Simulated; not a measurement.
**Mg_Si (site 2) (−2) in a 80-atom cell of CaMg3Si4O12 (C2)**

Wanted: the geometry of Mg_Si (site 2) at charge −2 in CaMg3Si4O12 (C2), and the states that it brings. We take a cell of 80 host atoms with 1 Si taken out and 1 Mg put in.

Calculated with an electronic-structure code; plane-wave PAW DFT, PBEsol; relaxation and single points of a defect supercell at fixed charge in a uniform background.

## 1. The starting structure

The cell holds 80 atoms: 4 Ca, 13 Mg, 15 Si and 48 O. Its edges and angles: a = 10.321 Å, b = 9.607 Å, c = 13.176 Å, α = 51.0°, β = 61.9°, γ = 82.7°. It derives from CaMg3Si4O12 (space group C2). Nearest the centre at fractional (0.444, 0.060, 0.647): Mg22 at 0.00 Å, O56 at 1.61 Å, O38 at 1.62 Å, O74 at 1.67 Å, O71 at 1.68 Å, Si26 at 3.08 Å, Si27 at 3.12 Å, Mg14 at 3.13 Å. The cell carries charge −2.

Screening for the image-charge correction: ε∞ = principal values (2.94, 2.96, 3.04), ε0 = principal values (7.02, 8.02, 8.51), from a response run on this crystal (DFPT, PBEsol) at that run's own cell.

The cell's shortest repeat is 9.6 Å.

## 2. Relaxing the atoms, PBEsol

Each atom starts 0.05 Å or so off its site in a random direction. Forces are taken at one point at (¼, ¼, ¼). The cell holds 2 electrons more than the neutral one, with a uniform background that keeps it neutral on the whole.

File qm2.relax/input.yaml:

```yaml
crystal:
  lattice:
    - [-1.56522574, 8.88673613, 5.01060885]
    - [8.16220748, 0.0, 5.06687067]
    - [9.72743322, 8.88673613, 0.05626182]
  atoms:
    - { symbol: Ca, position: [0.40057932, 0.09942068, 0.40057932] }
    - { symbol: Ca, position: [0.40057932, 0.09942068, 0.90057932] }
    - { symbol: Ca, position: [0.90057932, 0.59942068, 0.40057932] }
    - { symbol: Ca, position: [0.90057932, 0.59942068, 0.90057932] }
    - { symbol: Mg, position: [0.20434025, 0.29565975, 0.20434025] }
    - { symbol: Mg, position: [0.20434025, 0.29565975, 0.70434025] }
    - { symbol: Mg, position: [0.70434025, 0.79565975, 0.20434025] }
    - { symbol: Mg, position: [0.70434025, 0.79565975, 0.70434025] }
    - { symbol: Mg, position: [0.04814516, 0.95185484, 0.04814516] }
    - { symbol: Mg, position: [0.04814516, 0.95185484, 0.54814516] }
    - { symbol: Mg, position: [0.54814516, 0.45185484, 0.04814516] }
    - { symbol: Mg, position: [0.54814516, 0.45185484, 0.54814516] }
    - { symbol: Mg, position: [0.37229638, 0.62770362, 0.37229638] }
    - { symbol: Mg, position: [0.37229638, 0.62770362, 0.87229638] }
    - { symbol: Mg, position: [0.87229638, 0.12770362, 0.37229638] }
    - { symbol: Mg, position: [0.87229638, 0.12770362, 0.87229638] }
    - { symbol: Si, position: [0.14703778, 0.34875196, 0.44414835] }
    - { symbol: Si, position: [0.14703778, 0.34875196, 0.94414835] }
    - { symbol: Si, position: [0.64703778, 0.84875196, 0.44414835] }
    - { symbol: Si, position: [0.64703778, 0.84875196, 0.94414835] }
    - { symbol: Si, position: [0.44414835, 0.06006191, 0.14703778] }
    - { symbol: Si, position: [0.44414835, 0.06006191, 0.64703778] }
    - { symbol: Si, position: [0.94414835, 0.56006191, 0.14703778] }
    - { symbol: Si, position: [0.94414835, 0.56006191, 0.64703778] }
    - { symbol: Si, position: [0.10340743, 0.90791398, 0.30247224] }
    - { symbol: Si, position: [0.10340743, 0.90791398, 0.80247224] }
    - { symbol: Si, position: [0.60340743, 0.40791398, 0.30247224] }
    - { symbol: Si, position: [0.60340743, 0.40791398, 0.80247224] }
    - { symbol: Si, position: [0.30247224, 0.68620635, 0.10340743] }
    - { symbol: Si, position: [0.30247224, 0.68620635, 0.60340743] }
    - { symbol: Si, position: [0.80247224, 0.18620635, 0.10340743] }
    - { symbol: Si, position: [0.80247224, 0.18620635, 0.60340743] }
    - { symbol: O, position: [0.18391684, 0.2127018, 0.4063647] }
    - { symbol: O, position: [0.18391684, 0.2127018, 0.9063647] }
    - { symbol: O, position: [0.68391684, 0.7127018, 0.4063647] }
    - { symbol: O, position: [0.68391684, 0.7127018, 0.9063647] }
    - { symbol: O, position: [0.4063647, 0.19701666, 0.18391684] }
    - { symbol: O, position: [0.4063647, 0.19701666, 0.68391684] }
    - { symbol: O, position: [0.9063647, 0.69701666, 0.18391684] }
    - { symbol: O, position: [0.9063647, 0.69701666, 0.68391684] }
    - { symbol: O, position: [0.06554872, 0.04019463, 0.3446763] }
    - { symbol: O, position: [0.06554872, 0.04019463, 0.8446763] }
    - { symbol: O, position: [0.56554872, 0.54019463, 0.3446763] }
    - { symbol: O, position: [0.56554872, 0.54019463, 0.8446763] }
    - { symbol: O, position: [0.3446763, 0.54958035, 0.06554872] }
    - { symbol: O, position: [0.3446763, 0.54958035, 0.56554872] }
    - { symbol: O, position: [0.8446763, 0.04958035, 0.06554872] }
    - { symbol: O, position: [0.8446763, 0.04958035, 0.56554872] }
    - { symbol: O, position: [0.23958827, 0.37304052, 0.00408905] }
    - { symbol: O, position: [0.23958827, 0.37304052, 0.50408905] }
    - { symbol: O, position: [0.73958827, 0.87304052, 0.00408905] }
    - { symbol: O, position: [0.73958827, 0.87304052, 0.50408905] }
    - { symbol: O, position: [0.00408905, 0.38328216, 0.23958827] }
    - { symbol: O, position: [0.00408905, 0.38328216, 0.73958827] }
    - { symbol: O, position: [0.50408905, 0.88328216, 0.23958827] }
    - { symbol: O, position: [0.50408905, 0.88328216, 0.73958827] }
    - { symbol: O, position: [0.01344268, 0.90595329, 0.23249688] }
    - { symbol: O, position: [0.01344268, 0.90595329, 0.73249688] }
    - { symbol: O, position: [0.51344268, 0.40595329, 0.23249688] }
    - { symbol: O, position: [0.51344268, 0.40595329, 0.73249688] }
    - { symbol: O, position: [0.23249688, 0.84810715, 0.01344268] }
    - { symbol: O, position: [0.23249688, 0.84810715, 0.51344268] }
    - { symbol: O, position: [0.73249688, 0.34810715, 0.01344268] }
    - { symbol: O, position: [0.73249688, 0.34810715, 0.51344268] }
    - { symbol: O, position: [0.45978569, 0.79368823, 0.05974129] }
    - { symbol: O, position: [0.45978569, 0.79368823, 0.55974129] }
    - { symbol: O, position: [0.95978569, 0.29368823, 0.05974129] }
    - { symbol: O, position: [0.95978569, 0.29368823, 0.55974129] }
    - { symbol: O, position: [0.05974129, 0.68678478, 0.45978569] }
    - { symbol: O, position: [0.05974129, 0.68678478, 0.95978569] }
    - { symbol: O, position: [0.55974129, 0.18678478, 0.45978569] }
    - { symbol: O, position: [0.55974129, 0.18678478, 0.95978569] }
    - { symbol: O, position: [0.28693546, 0.96796815, 0.1809872] }
    - { symbol: O, position: [0.28693546, 0.96796815, 0.6809872] }
    - { symbol: O, position: [0.78693546, 0.46796815, 0.1809872] }
    - { symbol: O, position: [0.78693546, 0.46796815, 0.6809872] }
    - { symbol: O, position: [0.1809872, 0.56410919, 0.28693546] }
    - { symbol: O, position: [0.1809872, 0.56410919, 0.78693546] }
    - { symbol: O, position: [0.6809872, 0.06410919, 0.28693546] }
    - { symbol: O, position: [0.6809872, 0.06410919, 0.78693546] }
  supercell: [1, 1, 1]
  defects: [{ substitution: { at: 21, symbol: Mg } }]
total_charge: -2
basis:
  ecutwfc: 420
  xc_grid: 2
hamiltonian:
  xc: pbesol
kpoints:
  mp_grid: { grid: [1, 1, 1], shift: [0.25, 0.25, 0.25] }
scf:
  occupations: { method: fixed }
  max_iter: 60
output:
  forces: true
  charged_corrections:
    epsilon: [[2.95, 0.0, 0.03], [0.0, 2.96, 0.0], [0.03, 0.0, 3.03]]
    static_epsilon: [[8.32, 0.0, -0.49], [0.0, 8.02, 0.0], [-0.49, 0.0, 7.21]]
relax:
  f_tol: 0.02
  max_steps: 80
  random_displacement: { amplitude: 0.05, seed: 2801 }
checkpoint:
  write: "../qm2.relax.run"
  compress: false
  write_wavefunctions: true
  write_every: 100000
```

Run with:

```console
$ dft run input.yaml --threads 4 --pin off --max-ram 7536MiB --backend cpu --events-out ev --progress --plain --runs-dir out
```

Numbers of over 12 decimals in the logs are rounded to 6 here.

What it wrote:

```text
[... repeated set-up lines and file paths are left out, and long positions are rounded to six places ...]
Engine: dft, aarch64-unknown-linux-gnu
Pseudopotentials: kind: paw
Pseudopotential: Ca, paw, valence charge 10, recommended cutoff 420 eV (normal), Ca.paw
Pseudopotential: Mg, paw, valence charge 10, recommended cutoff 420 eV (normal), Mg.paw
Pseudopotential: Si, paw, valence charge 4, recommended cutoff 420 eV (normal), Si.paw
Pseudopotential: O, paw, valence charge 6, recommended cutoff 420 eV (normal), O.paw
Functional definition: PBEsol
  exchange = pbesol_x
  correlation = pbesol_c
Crystal: 80 atoms, lattice volume = 867.851 Å³
Basis set: ecut = 420 eV, 16945 PW (Γ), exchange–correlation on 144×144×180 points (8 copies of the dense FFT grid, shifted against one another)
Bands: 340, of which v1, the nominal top of the filled ones, is band 260 counted from 1 (259 counted from 0)
Symmetry: 1 space group operations
k-points: 1
Non-local potential: Ca, projectors of the file, l = 0: 3, l = 1: 2, l = 2: 2
Non-local potential: Mg, projectors of the file, l = 0: 3, l = 1: 2, l = 2: 1
Non-local potential: Si, projectors of the file, l = 0: 2, l = 1: 2, l = 2: 2
Non-local potential: O, projectors of the file, l = 0: 2, l = 1: 2, l = 2: 1
PAW form: soft (Blöchl's): semilocal exchange-correlation on the pseudo side does not see the compensation charge
PAW frozen core: Ca, regenerated for the run's functional, and the local potential with it (the file was generated under x = pbe(κ = 0.804, μ = 0.219515), c = pbe(β = 0.066725))
PAW frozen core: Mg, regenerated for the run's functional, and the local potential with it (the file was generated under x = pbe(κ = 0.804, μ = 0.219515), c = pbe(β = 0.066725))
PAW frozen core: Si, regenerated for the run's functional, and the local potential with it (the file was generated under x = pbe(κ = 0.804, μ = 0.219515), c = pbe(β = 0.066725))
PAW frozen core: O, regenerated for the run's functional, and the local potential with it (the file was generated under x = pbe(κ = 0.804, μ = 0.219515), c = pbe(β = 0.066725))
PAW one-centre angular grid: Ca, 110 points (default); XC on 64 Gauss nodes
PAW one-centre angular grid: Mg, 110 points (default); XC on 64 Gauss nodes
PAW one-centre angular grid: Si, 110 points (default); XC on 64 Gauss nodes
PAW one-centre angular grid: O, 110 points (default); XC on 64 Gauss nodes
Initial density: superposition of atomic densities (neutral atoms scaled as one to the charged cell's electrons: chi_scale 0, normalization atom), corrected by the library's trained network
Initial wavefunctions: pseudopotential atomic-orbital guess
Functional: x = pbesol(κ = 0.804, μ = 0.123457), c = pbesol(β = 0.046)
SCF iter   1: F=—  HF=-68361.371669 eV  |F-HF|=—  |Δ(HF+E_count)|=         —  Δρ=2.15e-2  dr2=3.50e0  ethr=1.77e-3  ⟨swp⟩=5.0  Hψ=1048  notcnv=0  defer=77
preconditioner: auto → Resta (q_TF=auto, 2.505 Å⁻¹)  ε∞=3.4  [insulator: Δε(μ)=3.291 eV  Ē_g=16.306 eV  n_scr=226 (ndim 8)  ℏωp=25.5 eV  f_vac=0.007  ε∞_Penn≈3.4]
SCF iter   2: F=—  HF=-68360.296322 eV  |F-HF|=—  |Δ(HF+E_count)|=    1.08e0  Δρ=5.47e-3  dr2=2.51e-1  ethr=6.74e-4  ⟨swp⟩=2.0  Hψ=495  notcnv=0  defer=77
SCF iter   3: F=—  HF=-68360.232230 eV  |F-HF|=—  |Δ(HF+E_count)|=   6.41e-2  Δρ=2.41e-3  dr2=8.47e-2  ethr=4.82e-5  ⟨swp⟩=2.0  Hψ=496  notcnv=0  defer=78
SCF iter   4: F=—  HF=-68360.209491 eV  |F-HF|=—  |Δ(HF+E_count)|=   2.27e-2  Δρ=1.56e-3  dr2=1.71e-2  ethr=1.63e-5  ⟨swp⟩=3.0  Hψ=496  notcnv=0  defer=78
SCF iter   5: F=—  HF=-68360.205991 eV  |F-HF|=—  |Δ(HF+E_count)|=   3.50e-3  Δρ=3.95e-4  dr2=1.10e-3  ethr=3.28e-6  ⟨swp⟩=3.0  Hψ=499  notcnv=0  defer=78
SCF iter   6: F=—  HF=-68360.206240 eV  |F-HF|=—  |Δ(HF+E_count)|=   2.49e-4  Δρ=1.53e-4  dr2=1.70e-4  ethr=2.12e-7  ⟨swp⟩=3.0  Hψ=414  notcnv=0  defer=77
SCF iter   7: F=—  HF=-68360.206250 eV  |F-HF|=—  |Δ(HF+E_count)|=   1.01e-5  Δρ=6.19e-5  dr2=2.60e-5  ethr=3.28e-8  ⟨swp⟩=2.0  Hψ=468  notcnv=0  defer=78
SCF iter   8: F=-68360.206254 eV  HF=-68360.206253 eV  |F-HF|=4.81e-7  |Δ(HF+E_count)|=   2.80e-6  Δρ=1.29e-5  dr2=1.36e-6  ethr=1.92e-9  ⟨swp⟩=4.0  Hψ=1071  notcnv=0
SCF 1 converged in 8 iterations: F = -68360.206254 eV  dr2 = 1.36e-6
  greatest PAW one-centre occupation: 1.002 electrons in one spin orbital (limit 2), on the Mg atom at site 21 (counted from 0), in its partial waves of l = 1
relax step   1: F+E_penalty+E_count = -68360.20625362 eV  Δ(F+E_penalty+E_count) = +0.000e0 eV  max|allowed force component| = 1.293e1 eV/Å  Δτ_max = 0.0000 Å  (8 SCF iters, dr2 threshold 1.00e-5 eV, accepted)
[... the SCF cycles and remarks between the steps are left out from here to the last step ...]
relax step   2: F+E_penalty+E_count = -68364.58199033 eV  Δ(F+E_penalty+E_count) = -4.376e0 eV  max|allowed force component| = 6.278e0 eV/Å  Δτ_max = 0.1910 Å  (7 SCF iters, dr2 threshold 1.00e-4 eV, accepted)
relax step   3: F+E_penalty+E_count = -68366.53912337 eV  Δ(F+E_penalty+E_count) = -1.957e0 eV  max|allowed force component| = 1.054e0 eV/Å  Δτ_max = 0.1783 Å  (6 SCF iters, dr2 threshold 1.00e-4 eV, accepted)
relax step   4: F+E_penalty+E_count = -68366.83408817 eV  Δ(F+E_penalty+E_count) = -2.950e-1 eV  max|allowed force component| = 3.083e-1 eV/Å  Δτ_max = 0.2000 Å  (6 SCF iters, dr2 threshold 6.95e-5 eV, accepted)
relax step   5: F+E_penalty+E_count = -68366.95174418 eV  Δ(F+E_penalty+E_count) = -1.177e-1 eV  max|allowed force component| = 1.740e-1 eV/Å  Δτ_max = 0.2000 Å  (7 SCF iters, dr2 threshold 5.94e-6 eV, accepted)
relax step   6: F+E_penalty+E_count = -68366.96712113 eV  Δ(F+E_penalty+E_count) = -1.538e-2 eV  max|allowed force component| = 1.299e-1 eV/Å  Δτ_max = 0.0357 Å  (6 SCF iters, dr2 threshold 2.59e-6 eV, accepted)
relax step   7: F+E_penalty+E_count = -68366.97374815 eV  Δ(F+E_penalty+E_count) = -6.627e-3 eV  max|allowed force component| = 1.514e-1 eV/Å  Δτ_max = 0.2000 Å  (7 SCF iters, dr2 threshold 5.38e-6 eV, accepted)
relax step   8: F+E_penalty+E_count = -68366.98852759 eV  Δ(F+E_penalty+E_count) = -1.478e-2 eV  max|allowed force component| = 1.158e-1 eV/Å  Δτ_max = 0.0462 Å  (6 SCF iters, dr2 threshold 1.28e-5 eV, accepted)
relax step   9: F+E_penalty+E_count = -68366.99590703 eV  Δ(F+E_penalty+E_count) = -7.379e-3 eV  max|allowed force component| = 6.260e-2 eV/Å  Δτ_max = 0.2000 Å  (7 SCF iters, dr2 threshold 7.85e-6 eV, accepted)
relax step  10: F+E_penalty+E_count = -68366.99819853 eV  Δ(F+E_penalty+E_count) = -2.291e-3 eV  max|allowed force component| = 1.015e-2 eV/Å  Δτ_max = 0.0192 Å  (5 SCF iters, dr2 threshold 1.14e-6 eV, accepted)
iter 1 solved again at ethr=1.99e-10 eV; its pass at ethr=3.10e-3 eV (dr2=1.04e-6 eV) is discarded
SCF iter   1: F=—  HF=-68366.998243 eV  |F-HF|=—  |Δ(HF+E_count)|=         —  Δρ=1.24e-5  dr2=1.04e-6  ethr=1.99e-10  ⟨swp⟩=1.0  Hψ=765  notcnv=0  defer=75
SCF iter   2: F=—  HF=-68366.998199 eV  |F-HF|=—  |Δ(HF+E_count)|=   4.44e-5  Δρ=5.80e-6  dr2=2.83e-7  ethr=1.99e-10  ⟨swp⟩=2.0  Hψ=468  notcnv=0  defer=75
SCF iter   3: F=-68366.998199 eV  HF=-68366.998199 eV  |F-HF|=3.83e-8  |Δ(HF+E_count)|=   1.15e-7  Δρ=3.15e-6  dr2=9.48e-8  ethr=1.92e-11  ⟨swp⟩=4.0  Hψ=865  notcnv=0
SCF 11 converged in 3 iterations: F = -68366.998199 eV  dr2 = 9.48e-8
relax step  11: F+E_penalty+E_count = -68366.99819885 eV  Δ(F+E_penalty+E_count) = -3.207e-7 eV  max|allowed force component| = 1.017e-2 eV/Å  Δτ_max = 0.0000 Å  (3 SCF iters, accepted)
NSCF: frozen V_eff on 1 k-points
the band table was solved once a step of the walk had ended and its energy, with any forces and stress, was formed, with the checks that follow a solve (1535 applications of the Hamiltonian). They found nothing against the state; [...]
SCF converged after 3 iterations
Free energy (F): -68366.998199 eV
Harris-Foulkes:  -68366.998199 eV  (|F-HF|=3.83e-8)
Internal energy: -68366.998199 eV  (E = F + TS)
E sigma→0 (E₀):  -68366.998199 eV
Fermi energy:    6.798050 eV
--- Per-component energies (eV) ---
  E_band       = -5090.130410
  E_kinetic    = 11360.264849
  E_local      = -41459.944003  (includes V_loc(G=0)·N_el)
  E_nonlocal   = 4193.720877
  E_hartree    = 14832.978219
  E_xc         = -5315.359537
  E_vxc        = -6463.760033  (∫ρ·V_xc dr)
  E_paw        = -21829.545015  (= ΣΔE_a)
  E_vpaw       = -2386.489274  (= ΣTr[D̂ρ^β])
  E_aug_tail   = 0.121246  (compensation charges beyond the density's cutoff)
  E_ewald      = -30152.642452
  E_core_change = 3.407616  (= ΣΔE_core)
  E_smearing   = -0.000000  (= −TS)
  E_closure    = -0.000000  (closes the sum)
  E_deformation_potential = -30.954484  (in the stress; not in F)
  Σ components = -68366.998199   (vs F -68366.998199, Δ=0.00e0)
--- Forces (eV/Å), atoms counted from 1 ---
  atom   1  Ca    -0.00099353    -0.00089229    -0.00097706
  atom   2  Ca    -0.00093840    -0.00113449    -0.00128988
  [... 9 atoms left out ...]
  atom  12  Mg     0.00334654     0.00573106    -0.00003340
  [... 1 atom left out ...]
  atom  14  Mg    -0.00437083     0.00412949    -0.00035454
  [... 7 atoms left out ...]
  atom  22  Mg    -0.00103979     0.00357302    -0.00120022
  [... 3 atoms left out ...]
  atom  26  Si     0.00797197     0.00060480     0.00106156
  atom  27  Si     0.00086934     0.00336379    -0.00488390
  [... 10 atoms left out ...]
  atom  38  O     -0.00466439    -0.00503160     0.00451929
  [... 17 atoms left out ...]
  atom  56  O     -0.00007719     0.00018722    -0.00077313
  [... 7 atoms left out ...]
  atom  64  O      0.00358799     0.00071634    -0.00038861
  [... 6 atoms left out ...]
  atom  71  O      0.00140107     0.00130003     0.00258578
  [... 2 atoms left out ...]
  atom  74  O      0.00339901    -0.00111764    -0.00177545
  [... 6 atoms left out ...]
  max |Σ_I F_I| component: 3.92e-4 eV/Å
--- Charged-cell corrections in eV (Makov–Payne, q = -2.000 e, ε = [[8.320, 0.000, -0.490], [0.000, 8.020, 0.000], [-0.490, 0.000, 7.210]]) ---
  F (periodic)     = -68366.998199  (uncorrected; the corrections below are reported, never added to it)
  E_corr1          = +1.109606  (monopole, q²α_M/2ε̄L, of the cell on which ε is isotropic)
  F Makov-Payne    = -68365.888593  (F + E_corr1; no measured alignment; for a localised charge, not one spread in a band: unchecked)
  no potential alignment in this run, which stands beside a crystal: run the host's input off dft write-host-input, and read the two finished runs by dft place-levels (neither reads a slab, a wire or a sheet, whose cell leaves a vacuum)
--- Band table (eV) ---
  k-point 0: bands = ["-67.0862", "-67.0065", "-66.8237", "-66.3415", [... 332 left out ...] "16.8779", "16.9374", "16.9956", "17.0890"]
--- Relaxed structure (11 steps of the walk, 11 accepted, 0 SCFs on fresh bases) ---
  F+E_penalty+E_count = -68366.99819885 eV   max|allowed force component| = 1.017e-2 eV/Å
  atoms:
    - { symbol: Ca, position: [0.392636, 0.097727, 0.410392] }
    - { symbol: Ca, position: [0.409300, 0.106355, 0.877034] }
    [... 9 atoms left out ...]
    - { symbol: Mg, position: [0.550718, 0.457224, 0.542906] }
    [... 1 atom left out ...]
    - { symbol: Mg, position: [0.368656, 0.623041, 0.883566] }
    [... 7 atoms left out ...]
    - { symbol: Mg, position: [0.467663, 0.066347, 0.633509] }
    [... 3 atoms left out ...]
    - { symbol: Si, position: [0.115561, 0.917385, 0.785598] }
    - { symbol: Si, position: [0.625332, 0.414061, 0.287038] }
    [... 10 atoms left out ...]
    - { symbol: O, position: [0.407747, 0.225190, 0.675209] }
    [... 17 atoms left out ...]
    - { symbol: O, position: [0.502439, 0.849231, 0.771620] }
    [... 7 atoms left out ...]
    - { symbol: O, position: [0.736215, 0.350427, 0.516836] }
    [... 6 atoms left out ...]
    - { symbol: O, position: [0.631161, 0.209308, 0.418635] }
    [... 2 atoms left out ...]
    - { symbol: O, position: [0.287812, 0.981075, 0.654872] }
    [... 6 atoms left out ...]
```

Elapsed: 1.9 min, on 4 threads of Arm Neoverse V2, shared host; peak memory 2 GiB.

Relaxation path:

| step | energy less that of the first step (eV) | largest force component (eV/Å) |
| --- | --- | --- |
| 1 | 0.0000 | 12.9260 |
| 2 | -4.3757 | 6.2784 |
| 3 | -6.3329 | 1.0545 |
| 4 | -6.6278 | 0.3083 |
| 5 | -6.7455 | 0.1740 |
| 6 | -6.7609 | 0.1299 |
| 7 | -6.7675 | 0.1514 |
| 8 | -6.7823 | 0.1158 |
| 9 | -6.7897 | 0.0626 |
| 10 | -6.7919 | 0.0102 |
| 11 | -6.7919 | 0.0102 |

The atoms that moved most (Å, from the sites as typed, ahead of the random displacement, the mean shift of all atoms taken out):

| atom | dx | dy | dz | length |
| --- | --- | --- | --- | --- |
| O71 | -0.322 | 0.267 | 0.472 | 0.631 |
| O76 | 0.042 | 0.364 | -0.327 | 0.491 |
| O75 | -0.041 | -0.250 | 0.317 | 0.406 |
| O73 | 0.110 | 0.250 | -0.298 | 0.404 |
| O69 | 0.119 | -0.214 | -0.243 | 0.345 |
| O72 | 0.075 | -0.181 | -0.272 | 0.335 |
| O56 | 0.042 | 0.268 | -0.177 | 0.324 |
| Mg15 | 0.221 | -0.180 | -0.153 | 0.323 |

The largest force component ends at 0.0102 eV/Å, within the tolerance of 0.02 eV/Å. The energy fell by 6.79 eV, counted from the randomly displaced start.

Neighbours of Mg22 at the end:

| atom | distance (Å) |
| --- | --- |
| O56 | 1.854 |
| O38 | 1.873 |
| O74 | 1.950 |
| O71 | 1.986 |
| Si27 | 3.136 |
| O64 | 3.182 |
| Si26 | 3.182 |
| Ca1 | 3.210 |
| Mg14 | 3.211 |
| Mg12 | 3.236 |
| Ca2 | 3.237 |

(Part 1 of 2 ends here.)

[Logs are printed without paths, hosts, clocks, repeated set-up lines and the standing remarks that a program may print on its own settings, such as how far it seeks lower states.]

[Hosts, paths, dates, database ids (printed as entryN), source tags and the programs' standing remarks are cut or masked in the printed files.]

[A defect's name tells the site on which it was built; relaxed atoms can leave that site.]

[For some hosts the program warned that the k-mesh of the response run may be too coarse for force constants and the static dielectric constant; such warnings are not shown here.]
